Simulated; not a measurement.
# WO3 (P4/ncc): the dielectric response by several routes, part 2 of 2

How strongly does WO3 (P4/ncc) screen? Routes: perturbation theory, a sum over states and the RPA step of G0W0.

Linear response on PBEsol, plane waves, PAW. Known limits of the many-body steps: not at the basis limit; no spin-orbit coupling; coarse k mesh.

So far. Step 2 (Response to a homogeneous field): One over ε∞ averages 0.15, under the quarter of exact exchange in PBE0, which by this rule of thumb may open the gap too far. Step 3 (Independent-particle spectrum): The sum gives ε∞ = 8.07 and 6.13 without local fields.

## (4) RPA screening from the G0W0 run

G0W0 replaces the xc potential by the self-energy, built once from these orbitals. Only a window of levels is corrected, while the sums run over the empty bands that the input names.

This step: G0W0 on PBEsol, plane waves, PAW.

input.yaml reads:

```yaml
crystal:
  lattice:
    - [5.2885, 0.0, 0.0]
    - [0.0, 5.2885, 0.0]
    - [0.0, 0.0, 7.8626]
  atoms:
    - { symbol: W, position: [0.5, 0.0, 0.282010895] }
    - { symbol: W, position: [0.0, 0.5, 0.217989105] }
    - { symbol: W, position: [0.0, 0.5, 0.717989105] }
    - { symbol: W, position: [0.5, 0.0, 0.782010895] }
    - { symbol: O, position: [0.2211397811, 0.7788602189, 0.25] }
    - { symbol: O, position: [0.7211397811, 0.7211397811, 0.25] }
    - { symbol: O, position: [0.7788602189, 0.2211397811, 0.25] }
    - { symbol: O, position: [0.2788602189, 0.2788602189, 0.25] }
    - { symbol: O, position: [0.2788602189, 0.7211397811, 0.75] }
    - { symbol: O, position: [0.7788602189, 0.7788602189, 0.75] }
    - { symbol: O, position: [0.7211397811, 0.2788602189, 0.75] }
    - { symbol: O, position: [0.2211397811, 0.2211397811, 0.75] }
    - { symbol: O, position: [0.5, 0.0, 0.0052932372] }
    - { symbol: O, position: [0.0, 0.5, 0.4947067628] }
    - { symbol: O, position: [0.0, 0.5, 0.9947067628] }
    - { symbol: O, position: [0.5, 0.0, 0.5052932372] }
kpoints:
  mp_grid: { grid: [4, 4, 2] }
hamiltonian:
  xc: pbesol
scf:
  occupations: { method: fixed }
gw:
  n_empty_bands: 1010
  ecut_chi: 160.0
  qp_bands: [v4, c4]
  qp_kpoints: band_edges
  screening: { model: contour_deformation }
```

On the command line:

```console
> dft run input.yaml --threads 3 --pin off --max-ram 92160MiB --backend cuda --events-out ev --progress --plain --runs-dir out --devices 1 --max-vram 13GiB  # rebuilt from the run's record
```

Numbers of over 12 decimals in the logs are rounded to 6 here.

The program printed:

```text
GPUs: using 1 of 1 available (devices: 1).
[...]
GPU FFT provider: cuFFT
GPU libraries: cuBLAS 13.8.2, cuFFT 12.4.0, cuSOLVER 12.3.4
Crystal: 16 atoms, lattice volume = 219.903 Å³
Basis set: ecut = 420 eV, 4291 PW (Γ)
Bands: 80, of which v1, the nominal top of the filled ones, is band 64 counted from 1 (63 counted from 0)
Symmetry: 16 space group operations
[...]
k-points: 12 of 32
[...]
0    68      7.6432   -15.7636    -3.9700   -20.4070  0.7601     8.3278     8.3167  root
[...]
11    65      8.9389   -16.6378    -4.2625   -21.6350  0.7388     9.6903     9.6736  root
    11    66      8.9389   -16.6378    -4.2625   -21.6350  0.7388     9.6903     9.6736  root
    11    67      8.9389   -16.6378    -4.2625   -21.6350  0.7388     9.6903     9.6736  root
    11    68      8.9389   -16.6378    -4.2625   -21.6350  0.7388     9.6903     9.6736  root
[key lines of the parts left out:]
SCF converged after 8 iterations
Free energy (F): -47760.839301 eV
Fermi energy:    5.933745 eV
```

The job ended after 1.9 min (1 × NVIDIA H100 80GB HBM3 (shared by 6 runs) with 3 threads of AMD EPYC 7R13 (Zen 3), shared host; peak memory 4.3 GiB; 3.1 min of CPU time).

Numbers from this step:

| Item | Value |
| --- | --- |
| bands summed | 1074 |
| RPA ε∞ on this mesh (eigenvalues) | 4.972, 9.122, 9.122 |
| plane waves in the screening matrix | 1025 |
| G0W0 gap on the mesh | 1.750 eV |
| k of the valence top | 0, 0, -0.5 |
| k of the conduction bottom | 0, 0, 0 |
| starting gap on the mesh | 0.8331 eV |
| least direct G0W0 gap on the computed points | 1.751 eV |

The gap on the mesh goes from 0.83 eV to 1.75 eV, a correction of +0.92 eV. Between the two edge states, bare exchange in place of the xc potential would open the gap by 9.73 eV, and correlation takes back 8.82 eV.

Mean over the mesh in bins of 0.25 1/Å. The static inverse dielectric function, diagonal by length of q+G:

length of q+G (Å⁻¹), static inverse dielectric function, diagonal and a bar from the least value:
```
     0.30      0.173 
     0.52      0.247 ###
     0.77      0.318 #####
     0.99      0.385 ########
     1.26      0.471 ###########
     1.51      0.543 ##############
     1.75      0.605 ################
     2.00      0.661 ##################
     2.24      0.706 ####################
     2.49      0.747 ######################
     2.75      0.782 #######################
     3.00      0.811 ########################
     3.25      0.835 #########################
     3.50      0.854 ##########################
     3.75      0.871 ##########################
     4.00      0.886 ###########################
     4.25      0.900 ###########################
     4.51      0.912 ############################
     4.76      0.923 ############################
     5.00      0.933 #############################
     5.26      0.942 #############################
     5.51      0.950 #############################
     5.75      0.957 #############################
     6.01      0.963 ##############################
     6.25      0.969 ##############################
     6.43      0.972 ##############################
```

## (5) The values together

Times are wall times on 1 × NVIDIA H100 80GB HBM3 (shared by 6 runs) with 3 threads of AMD EPYC 7R13 (Zen 3), shared host, good to a factor of about two.

```
                                          method                            mesh  ε∞, low  middle  high  mean     time
perturbation theory (local fields and xc kernel)  4×4×4 (response on 800 points)     4.92    7.84  7.84  6.86     52 s
               sum over states (no local fields)                           4×4×4     6.13    8.07  8.07  7.42     43 s
           RPA with local fields, on the GW mesh                           4×4×2     4.97    9.12  9.12  7.74  1.9 min
```

## (6) Summary of results

```json
{"perturbation theory (local fields and xc kernel)": "4.92, 7.84, 7.84", "sum over states (no local fields)": "6.13, 8.07, 8.07", "RPA with local fields, on the GW mesh": "4.97, 9.12, 9.12"}
```

In words: Mean Born effective charge: W1 10.12, O5 -3.79, O13 -2.54 e. Distinct peaks of the ε₂ (xx=yy) stand at 2.0, 5.1 and 9.2 eV; the one at 5.1 eV is strongest. The most distinct maxima of the loss function (xx=yy) lie at 6.2, 11.7, 15.7 and 22.4 eV, the highest at 22.4 eV. The sum without local fields gives 7.42 in the mean against 6.86 by perturbation theory; local fields lower ε∞ and the xc kernel gives part of it back, though the sum also carries the error of its own mesh. The RPA values on the 4×4×2 mesh average 1.13 times those of perturbation theory (means 7.74 and 6.86, which can hide unlike anisotropies). Without the xc kernel RPA should lie a little lower; it lies higher here. Perturbation theory sums its response on a denser mesh of its own, so the coarser sum of the GW run is the likely cause. PBEsol usually puts the gap too low, which tends to raise ε∞. Ions are clamped, so the lattice part of the static constant is not in these numbers.

[Paths, hosts, dates, memory and timing lines, banners, echoed tables and standing remarks are left out of the program output.]

[Logs are printed without paths, hosts, clocks, repeated set-up lines and the standing remarks that a program may print on its own settings, such as how far it seeks lower states.]

[Runs of the session that timed out or met a known fault of the program may be left out.]

[Cells called generated may have been cut or substituted from an entry of the Crystallography Open Database or the Materials Project.]

[Hosts, paths, dates, database ids (printed as entryN), source tags and the programs' standing remarks are cut or masked in the printed files.]
